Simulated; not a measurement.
# H_O in AlBO3 (R-3c): charge-transition levels and formation energies

Wanted: the transition levels of a hydrogen on a lattice site in AlBO3 (R-3c), from a cell of 80 host atoms with 1 O taken out and 1 H put in.

Calculated with an electronic-structure code; place-levels on HSE06 runs: charge-transition levels and formation energies with image-charge correction and potential alignment at the atomic sites.

In doubt: the hybrid run may have settled on a false gap or state (in some of the runs), so the values of those runs are not to be relied on.

## Step 1: Set-up

The cell holds 80 atoms: 16 Al, 16 B, 47 O and 1 H. Cell: a = 10.516 Å, b = 10.516 Å, c = 10.516 Å, α = 50.4°, β = 50.4°, γ = 50.4°. It derives from AlBO3 (space group R-3c). Nearest the centre at fractional (0.625, 0.471, 0.279): H45 at 0.00 Å, B63 at 1.38 Å, Al71 at 1.93 Å, Al42 at 1.93 Å, O80 at 2.39 Å, O26 at 2.39 Å, O68 at 2.68 Å, O28 at 2.68 Å.

Structure file:

```xyz
80
Lattice="4.4753 2.5838 9.1583 -4.4753 2.5838 9.1583 0.0000 -5.1676 9.1583" Properties=species:S:1:pos:R:3 pbc="T T T"
Al    0.0000    0.0000    0.0000
Al    0.0000    0.0000    6.8687
B     0.0000    0.0000    3.4343
B     0.0000    0.0000   10.3030
O    -1.5468    0.0953    8.0135
O     0.8560    1.2919    8.0135
O    -0.6908    1.3872    5.7239
O     1.5468   -0.0953    5.7239
O    -0.8560   -1.2919    5.7239
O     0.6908   -1.3872    8.0135
Al    0.0000   -2.5838    4.5791
Al    0.0000   -2.5838   11.4478
B     0.0000   -2.5838    8.0135
B     0.0000   -2.5838   14.8822
O    -1.5468   -2.4885   12.5926
O     0.8560   -1.2919   12.5926
O    -0.6908   -1.1966   10.3030
O     1.5468   -2.6791   10.3030
O    -0.8560   -3.8757   10.3030
O     0.6908   -3.9711   12.5926
Al   -2.2377    1.2919    4.5791
Al   -2.2377    1.2919   11.4478
B    -2.2377    1.2919    8.0135
B    -2.2377    1.2919   14.8822
O    -3.7845    1.3872   12.5926
O    -1.3817    2.5838   12.5926
O    -2.9285    2.6791   10.3030
O    -0.6908    1.1966   10.3030
O    -3.0936    0.0000   10.3030
O    -1.5468   -0.0953   12.5926
Al   -2.2377   -1.2919    9.1583
Al   -2.2377   -1.2919   16.0270
B    -2.2377   -1.2919   12.5926
B    -2.2377   -1.2919   19.4613
O    -3.7845   -1.1966   17.1717
O    -1.3817    0.0000   17.1717
O    -2.9285    0.0953   14.8822
O    -0.6908   -1.3872   14.8822
O    -3.0936   -2.5838   14.8822
O    -1.5468   -2.6791   17.1717
Al    2.2377    1.2919    4.5791
Al    2.2377    1.2919   11.4478
B     2.2377    1.2919    8.0135
B     2.2377    1.2919   14.8822
H     0.6908    1.3872   12.5926
O     3.0936    2.5838   12.5926
O     1.5468    2.6791   10.3030
O     3.7845    1.1966   10.3030
O     1.3817    0.0000   10.3030
O     2.9285   -0.0953   12.5926
Al    2.2377   -1.2919    9.1583
Al    2.2377   -1.2919   16.0270
B     2.2377   -1.2919   12.5926
B     2.2377   -1.2919   19.4613
O     0.6908   -1.1966   17.1717
O     3.0936    0.0000   17.1717
O     1.5468    0.0953   14.8822
O     3.7845   -1.3872   14.8822
O     1.3817   -2.5838   14.8822
O     2.9285   -2.6791   17.1717
Al    0.0000    2.5838    9.1583
Al    0.0000    2.5838   16.0270
B     0.0000    2.5838   12.5926
B     0.0000    2.5838   19.4613
O    -1.5468    2.6791   17.1717
O     0.8560    3.8757   17.1717
O    -0.6908    3.9711   14.8822
O     1.5468    2.4885   14.8822
O    -0.8560    1.2919   14.8822
O     0.6908    1.1966   17.1717
Al    0.0000    0.0000   13.7374
Al    0.0000    0.0000   20.6061
B     0.0000    0.0000   17.1717
B     0.0000    0.0000   24.0404
O    -1.5468    0.0953   21.7509
O     0.8560    1.2919   21.7509
O    -0.6908    1.3872   19.4613
O     1.5468   -0.0953   19.4613
O    -0.8560   -1.2919   19.4613
O     0.6908   -1.3872   21.7509
```

The host's dielectric constants go in as inputs: (3.35, 3.35, 3.06) for the electrons alone, (8.63, 8.63, 8.51) with the ions, computed on the host (DFPT, PBEsol).

The cell's shortest repeat is 9.0 Å.

## Step 2: What was run first

A transition level is the Fermi level at which two charge states cost the same, so each charge needs its own total energy, at its own relaxed structure.

Random displacements of about 0.05 Å break the site symmetry at the start, so that the relaxation can reach a distorted minimum if there is one. Forces are taken at one point at (¼, ¼, ¼). The cell holds 1 electron more than the neutral one, with a uniform background that keeps it neutral on the whole.

One of the inputs; charge, spin and start change from state to state.

qm1.relax/input.yaml

```yaml
crystal:
  lattice:
    - [2.23765212, 1.29190906, 4.57913253]
    - [-2.23765212, 1.29190906, 4.57913253]
    - [0.0, -2.58381811, 4.57913253]
  atoms:
    - { symbol: Al, position: [0.0, 0.0, 0.0] }
    - { symbol: Al, position: [0.5, 0.5, 0.5] }
    - { symbol: B, position: [0.25, 0.25, 0.25] }
    - { symbol: B, position: [0.75, 0.75, 0.75] }
    - { symbol: O, position: [0.25, 0.941263, 0.558737] }
    - { symbol: O, position: [0.941263, 0.558737, 0.25] }
    - { symbol: O, position: [0.441263, 0.75, 0.058737] }
    - { symbol: O, position: [0.75, 0.058737, 0.441263] }
    - { symbol: O, position: [0.058737, 0.441263, 0.75] }
    - { symbol: O, position: [0.558737, 0.25, 0.941263] }
  supercell: [2, 2, 2]
  defects: [{ substitution: { at: 44, symbol: H } }]
total_charge: -1
basis:
  ecutwfc: 420
  xc_grid: 2
hamiltonian:
  xc: pbesol
kpoints:
  mp_grid: { grid: [1, 1, 1], shift: [0.25, 0.25, 0.25] }
scf:
  occupations: { method: fixed }
  max_iter: 60
output:
  forces: true
  charged_corrections:
    epsilon: [3.35, 3.35, 3.06]
    static_epsilon: [8.63, 8.63, 8.51]
    defect_position: [0.625, 0.471048, 0.278952]
relax:
  f_tol: 0.02
  max_steps: 60
  random_displacement: { amplitude: 0.05, seed: 8956 }
checkpoint:
  write: "../qm1.relax.run"
  compress: false
  write_wavefunctions: true
  write_every: 100000
```

Launch:

```bash
$ dft run input.yaml --threads 32 --pin off --max-ram 84787MiB --backend cuda --events-out ev --progress --plain --runs-dir out --max-vram 78GiB
```

Exact exchange opens the gap and lessens the self-interaction that spreads bound carriers; this run is a single point that starts from the saved hybrid relaxation.

The run of this state that the levels use, under HSE06:

qm1.hybq/input.yaml

```yaml
crystal:
  checkpoint: "../qm1.hrelax.run"
  host: checkpoint
total_charge: -1
basis:
  ecutwfc: 420
  xc_grid: 2
hamiltonian:
  xc: hse06
kpoints:
  mp_grid: { grid: [1, 1, 1], shift: [0.25, 0.25, 0.25] }
scf:
  occupations: { method: fermi_dirac, width: 0.01 }
  max_iter: 60
output:
  forces: true
  charged_corrections:
    epsilon: [3.35, 3.35, 3.06]
    static_epsilon: [8.63, 8.63, 8.51]
    defect_position: [0.625, 0.471048, 0.278952]
  eigenvalues: true
checkpoint:
  read: "../qm1.hrelax.run"
  write: "../qm1.hybq.run"
  compress: false
  write_wavefunctions: false
  write_every: 100000
```

Relaxations under PBEsol at one point at (¼, ¼, ¼); times on 1 × NVIDIA GB200 with 32 threads of Arm Neoverse V2, shared host:

```tsv
charge	moment (μB)	occupations	outcome	steps	largest displacement against the far atoms (Å)	time
−1	0	fixed	converged	16	1.28	14 s
0	1	fixed	converged	9	0.48	13 s
+1	0	fixed	converged	6	0.21	4.5 s
+2	1	fixed	not converged	-	-	3.6 s
+2	1	fermi-dirac	converged	6	0.21	7.4 s
```

Relaxations under HSE06 at the zone centre alone; times on 1 × NVIDIA GB200 with 32 threads of Arm Neoverse V2, shared host:

```tsv
charge	moment (μB)	occupations	outcome	steps	largest displacement against the far atoms (Å)	time
−1	0	fixed	converged	7	1.21	29 s
0	1	fixed	converged	5	0.54	23 s
+1	0	fixed	converged	4	0.23	13 s
+2	1	fermi-dirac	converged	5	0.22	27 s
```

Single points under HSE06 at one point at (¼, ¼, ¼); times on 1 × NVIDIA GB200 with 32 threads of Arm Neoverse V2, shared host:

```tsv
charge	moment (μB)	occupations	outcome	time
−1	0	fermi-dirac	converged	5.6 s
0	1	fermi-dirac	converged	11 s
+1	0	fermi-dirac	converged	5.7 s
+2	1	fermi-dirac	converged	17 s
```

Distances (Å) from H45 to the nearest atoms after relaxation with HSE06:

```tsv
charge	moment (μB)	1.	2.	3.	4.	5.	6.
−1	0	B 1.20	Al 1.84	O 1.94	O 1.98	O 2.10	O 2.22
0	1	B 1.27	Al 1.83	O 2.25	O 2.28	O 2.33	O 2.36
+1	0	B 1.25	O 2.22	O 2.22	Al 2.26	Al 2.26	O 2.57
+2	1	B 1.25	O 2.22	O 2.22	Al 2.25	Al 2.25	O 2.56
```

## Step 3: Levels against the band edges, HSE06, the zone centre alone

Exact exchange opens the gap and lessens the self-interaction that spreads bound carriers; this run is a single point that starts from the saved hybrid relaxation.

qm1.hyb/input.yaml, as its differences from qm1.hybq/input.yaml of step 2:

```diff
@@ -10,3 +10,3 @@
 kpoints:
-  mp_grid: { grid: [1, 1, 1], shift: [0.25, 0.25, 0.25] }
+  mp_grid: { grid: [1, 1, 1] }
 scf:
@@ -21,5 +21,6 @@
   eigenvalues: true
+  eigenstates: { localisation: true }
 checkpoint:
   read: "../qm1.hrelax.run"
-  write: "../qm1.hybq.run"
+  write: "../qm1.hyb.run"
   compress: false
```

The job ended after 4 s (1 × NVIDIA GB200 with 32 threads of Arm Neoverse V2, shared host; peak memory 1.6 GiB).

levels.hyb.yaml

```yaml
host:
  run: host.hyb.run
states: [qm1.hyb.run, q0_M1.hyb.run, qp1.hyb.run, qp2_M1.hyb.run]
geometry_from:
  qm1.hyb.run: qm1.hrelax.run
  q0_M1.hyb.run: q0_M1.hrelax.run
  qp1.hyb.run: qp1.hrelax.run
  qp2_M1.hyb.run: qp2_M1.hrelax.run
  host.hyb.run: host.hrelax.run
chemical_potentials:
  O:
    energy: -564.676429
    dataset: "<sha256 of the dataset>"
  H:
    energy: -15.897708
    dataset: "<sha256 of the dataset>"
```

Launch:

```bash
$ dft place-levels levels.hyb.yaml -- --threads 32 --pin off --max-ram 84787MiB
```

Numbers of over 12 decimals in the logs are rounded to 6 here.

Log:

```text
(+2/+1) 0.032 eV beneath the valence edge (-0.248 eV without the band-filling correction), in the valence band
(+1/0) 6.132 eV above the valence edge, 1.816 eV under the conduction edge; not on the lower envelope
(0/-1) 5.711 eV above the valence edge, 2.237 eV under the conduction edge; not on the lower envelope
(+1/-1) 5.921 eV above the valence edge, 2.027 eV under the conduction edge: charges between them are lowest nowhere
formation energy of charge +2: +1.548 eV with the Fermi level at the valence edge
formation energy of charge +1: +1.516 eV with the Fermi level at the valence edge
formation energy of charge 0: +7.648 eV with the Fermi level at the valence edge
formation energy of charge -1: +13.359 eV with the Fermi level at the valence edge
  edges by hse06, gap 7.948 eV; the host is sampled to repeats of 8.95 Å
[... the lines on each state left out ...]
```

Wall time 0.28 s (32 threads).

Under HSE06 the gap is 7.95 eV, (+2/+1) -0.03 (outside the gap) (with band filling), (+1/0) 6.13, (0/−1) 5.71 eV; the steps are inverted, so the lowest state changes at (+1/−1) 5.92 eV.

## Step 4: Placing the levels, HSE06, one point at (¼, ¼, ¼)

A charged cell interacts with its images and the background, and its potential has another zero than the host's. place-levels removes the first by a point-charge model, screened by the static dielectric constant since the ions have relaxed around the charge, and the second by comparing potentials at atoms far from the defect.

The host is a run of the defect-free crystal in the same cutoffs, grids and k-points, so that basis and sampling errors cancel in part in the differences. The host is run in a cell of 10 atoms on a matching mesh. Its band edges are searched through the zone by a band path, so the gap is smaller than, or equal to, that on the mesh. Chemical potentials are energies per atom of O (O2 molecule) and H (H2 molecule), run with the same functional and cutoff.

levels.hybq.yaml

```yaml
host:
  run: host.hybq.run
states: [qm1.hybq.run, q0_M1.hybq.run, qp1.hybq.run, qp2_M1.hybq.run]
geometry_from:
  qm1.hybq.run: qm1.hrelax.run
  q0_M1.hybq.run: q0_M1.hrelax.run
  qp1.hybq.run: qp1.hrelax.run
  qp2_M1.hybq.run: qp2_M1.hrelax.run
  host.hybq.run: host.hrelax.run
chemical_potentials:
  O:
    energy: -564.676429
    dataset: "<sha256 of the dataset>"
  H:
    energy: -15.897708
    dataset: "<sha256 of the dataset>"
```

Launch:

```bash
$ dft place-levels levels.hybq.yaml -- --threads 32 --pin off --max-ram 84787MiB
```

Log:

```text
[... repeated set-up lines and file paths are left out, and long positions are rounded to six places ...]
[...]
formation energy of charge +2: +1.560 eV with the Fermi level at the valence edge
formation energy of charge +1: +1.528 eV with the Fermi level at the valence edge
formation energy of charge 0: +7.657 eV with the Fermi level at the valence edge
formation energy of charge -1: +13.366 eV with the Fermi level at the valence edge
  edges by hse06, gap 7.948 eV; the host is sampled to repeats of 8.95 Å
  the defect's cells are sampled to repeats of 8.95 Å, like sampling
  charge +2: -37893.3628 eV with its correction of +0.520 eV, at epsilon [8.63, 8.63, 8.51], aligned at sites: -0.2979 eV, mean over 41 atomic sites at or beyond 4.48 Å from the host's site at [0.6250, 0.4712, 0.2788] by the defect at [0.6250, 0.4710, [...]
[...]
charge 0: +0.000 eV for its dipole among its images, +0.000 omitted
  charge -1: -37864.0551 eV with its correction of +0.361 eV, at epsilon [8.63, 8.63, 8.51], aligned at sites: -0.0817 eV, mean over 41 atomic sites at or beyond 4.48 Å from the host's site at [0.6250, 0.4712, 0.2788] by the defect at [0.6250, 0.4710, [...]
  of the host: a hybrid's levels can ripple along a path where its exchange mesh is coarse, and an extremum then takes the crest, of which none of its warnings tells: converge the edges in the exchange mesh (kpoints.mp_grid)
  of states[3] (qp2_M1.hybq.run): how wide its charge is, is not read beside other atoms or cores, and a band state would take no correction. [...]
  of states[2] (qp1.hybq.run): how wide its charge is, is not read beside other atoms or cores, and a band state would take no correction. [...]
  of states[1] (q0_M1.hybq.run): its displacements don't fall off away from the defect: farther atoms stand 0.017 Å off the host's places. [...]
  of states[0] (qm1.hybq.run): how wide its charge is, is not read beside other atoms or cores, and a band state would take no correction. [...]
```

Elapsed: 0.22 s, on 32 threads.

Under HSE06 the gap is 7.95 eV, (+2/+1) -0.03 (outside the gap) (with band filling), (+1/0) 6.13, (0/−1) 5.71 eV; the steps are inverted, so the lowest state changes at (+1/−1) 5.92 eV; the stage before (HSE06, at other k-points) gave a gap of 7.95 eV and levels within 0.00 eV of these.

Levels between the charges placed, in eV above the valence top:

```tsv
	gap (eV)	(+2/+1)	(+1/0)	(0/−1)
HSE06	7.95	-0.03	6.13	5.71
```

Corrections by state:

```tsv
charge	moment (μB)	image terms and alignment (eV)	band filling (eV)	ε used	over the lowest of its charge, as the program ranks them, band filling apart (eV)
+2	1.0	0.520	-0.313	principal values (8.51, 8.63, 8.63)	0.000
+1	0.0	0.144	-	principal values (8.51, 8.63, 8.63)	0.000
0	1.0	0.000	-	-	0.000
−1	0.0	0.361	-	principal values (8.51, 8.63, 8.63)	0.000
```

From the program's caveats on the states, each cut to its opening words:

- charge +2 (1 μB), +1, −1: how wide its charge is, is not read beside other atoms or cores, and a band state would take no correction
- charge +2 (1 μB): a band-filling correction moves a carrier to the host's band edge, which changes its energy by -0.313 eV
- charge +2 (1 μB): its displacements don't fall off away from the defect: farther atoms stand 0.029 Å off the host's places
- charge +2 (1 μB): flagged: gap may close across zone
- charge +2 (1 μB), 0 (1 μB): flagged: stability check not made
- charge +1: the far atoms show a dipole or second moment of the defect's charge, for which the correction takes or leaves out 0.076 eV: further moments aren't read, and [...]
- charge +1: its displacements don't fall off away from the defect: farther atoms stand 0.033 Å off the host's places
- charge 0 (1 μB): its displacements don't fall off away from the defect: farther atoms stand 0.017 Å off the host's places
- charge −1: its displacements don't fall off away from the defect: farther atoms stand 0.02 Å off the host's places

Chemical potentials of the elements' reference phases, run alike. Formation energy by charge state (elemental references; gap 7.95 eV):

```tsv
charge	at valence top (eV)	at conduction bottom (eV)	correction included (eV)
+2	1.56	17.46	0.21
+1	1.53	9.48	0.14
0	7.66	7.66	0.00
−1	13.37	5.42	0.36
```

Fermi level (eV), lowest formation energy (eV) and a bar from the least value:
```
     0.00       1.53 
     0.72       2.25 ####
     1.44       2.97 #######
     2.17       3.69 ###########
     2.89       4.42 ###############
     3.61       5.14 ###################
     4.34       5.87 #######################
     5.06       6.59 ##########################
     5.78       7.31 ##############################
     6.50       6.86 ############################
     7.23       6.14 ########################
     7.95       5.42 ####################
```

## Step 5: Levels against the band edges, PBE0 form with 0.308 exact exchange

PBE0 form with 0.308 exact exchange on the same structure is run to see how far the result rests on the functional.

qm1.hyb2/input.yaml, as its differences from qm1.hyb/input.yaml of step 3:

```diff
@@ -8,3 +8,3 @@
 hamiltonian:
-  xc: hse06
+  xc: { preset: pbe0, exx: 0.308 }
 kpoints:
@@ -21,6 +21,5 @@
   eigenvalues: true
-  eigenstates: { localisation: true }
 checkpoint:
   read: "../qm1.hrelax.run"
-  write: "../qm1.hyb.run"
+  write: "../qm1.hyb2.run"
   compress: false
```

Run time: 4.3 s. Hardware: 1 × NVIDIA GB200 with 32 threads; peak memory 1.7 GiB; 12 s of CPU time.

levels.hyb2.yaml

```yaml
host:
  run: host.hyb2.run
states: [qm1.hyb2.run, q0_M1.hyb2.run, qp1.hyb2.run, qp2_M1.hyb2.run]
geometry_from:
  qm1.hyb2.run: qm1.hrelax.run
  q0_M1.hyb2.run: q0_M1.hrelax.run
  qp1.hyb2.run: qp1.hrelax.run
  qp2_M1.hyb2.run: qp2_M1.hrelax.run
  host.hyb2.run: host.hrelax.run
```

Launch:

```bash
$ dft place-levels levels.hyb2.yaml -- --threads 32 --pin off --max-ram 84787MiB
```

Log:

```text
(+2/+1) 0.242 eV above the valence edge, 9.134 eV under the conduction edge
[...]
edges by {"exchange":"pbe","correlation":"pbe","exx":{"coeff":0.308,"omega":null}}, gap 9.376 eV; the host is sampled to repeats of 8.95 Å
[... the lines on each state left out ...]
```

Elapsed: 0.23 s, on 32 threads.

Under PBE0 form with 0.308 exact exchange the gap is 9.38 eV, (+2/+1) 0.24, (+1/0) 6.96, (0/−1) 6.52 eV; the steps are inverted, so the lowest state changes at (+1/−1) 6.74 eV; the stage before (HSE06, at other k-points) gave a gap of 7.95 eV and levels within 0.83 eV of these.

## Step 6: Cost and result

Levels between neighbouring charges, in eV above each run's own valence top:

```tsv
	gap (eV)	(+2/+1)	(+1/0)	(0/−1)	GPU time a state at this stage (restarts are quicker than cold starts)
HSE06, zone centre alone	7.95	-0.03	6.13	5.71	7.5 s
HSE06, (¼, ¼, ¼)	7.95	-0.03	6.13	5.71	9.9 s
PBE0 form with 0.308 exact exchange on HSE06 structures, zone centre alone	9.38	0.24	6.96	6.52	4.9 s
```

## Step 7: Summary of results

- gap of the host: 7.95 eV (HSE06)
- level (plus 2/plus 1): 0.03 eV below the valence top (-0.35 eV above the valence top without the band-filling term)
- level (plus 1/0): 6.13 eV above the valence top, not a change between lowest states
- level (0/minus 1): 5.71 eV above the valence top, not a change between lowest states
- level (plus 1/minus 1): 5.92 eV above the valence top
- lowest of the charges placed, just above the valence top (0.02 eV): +1
- lowest of the charges placed, just below the conduction bottom (0.02 eV): −1
- lowest formation energy at mid-gap of the charges run, elemental references: 5.50 eV

Of the charges placed (−1, 0, +1 and +2), the lowest changes at 5.92 eV (+1/−1) above the valence top, in a gap of 7.95 eV. (+1/−1) passes over charge 0, which lies 0.21 eV above the two there; a lower structure or spin state of it, if missed, would change that. Charges below −1 were not placed, so these runs say nothing of levels that involve them. States placed: +2 at 1 μB; +1 at 0 μB; 0 at 1 μB; −1 at 0 μB. Other spin states or structures, where not listed, weren't placed. The program finds carriers beyond a band edge of the host and adds a band-filling term at charge +2 (-0.31 eV); steps to such a charge show no bound level, and a defect level inside a band would be read the same way. At charge −1 the atom put in ends up to 1.2 Å from its starting place, so the name tells the start alone and the levels can join different sites. H is taken at its element; compounds, which aren't counted here, bound the chemical potentials and would shift these formation energies. Keep in mind: one k-point off the zone centre stands for the whole zone; the images are only 9.0 Å apart; where a gas molecule sets a chemical potential or the host's formation energy, its binding is uncorrected.

[Logs are printed without paths, hosts, clocks, repeated set-up lines and the standing remarks that a program may print on its own settings, such as how far it seeks lower states.]

[Hosts, paths, dates, database ids (printed as entryN), source tags and the programs' standing remarks are cut or masked in the printed files.]

[Where a table of states has a column of steps, it counts the stored structures, which are thinned; the runs took as many ionic steps or more.]

[A defect's name tells the site on which it was built; relaxed atoms can leave that site.]

[For some hosts the program warned that the k-mesh of the response run may be too coarse for force constants and the static dielectric constant; such warnings are not shown here.]
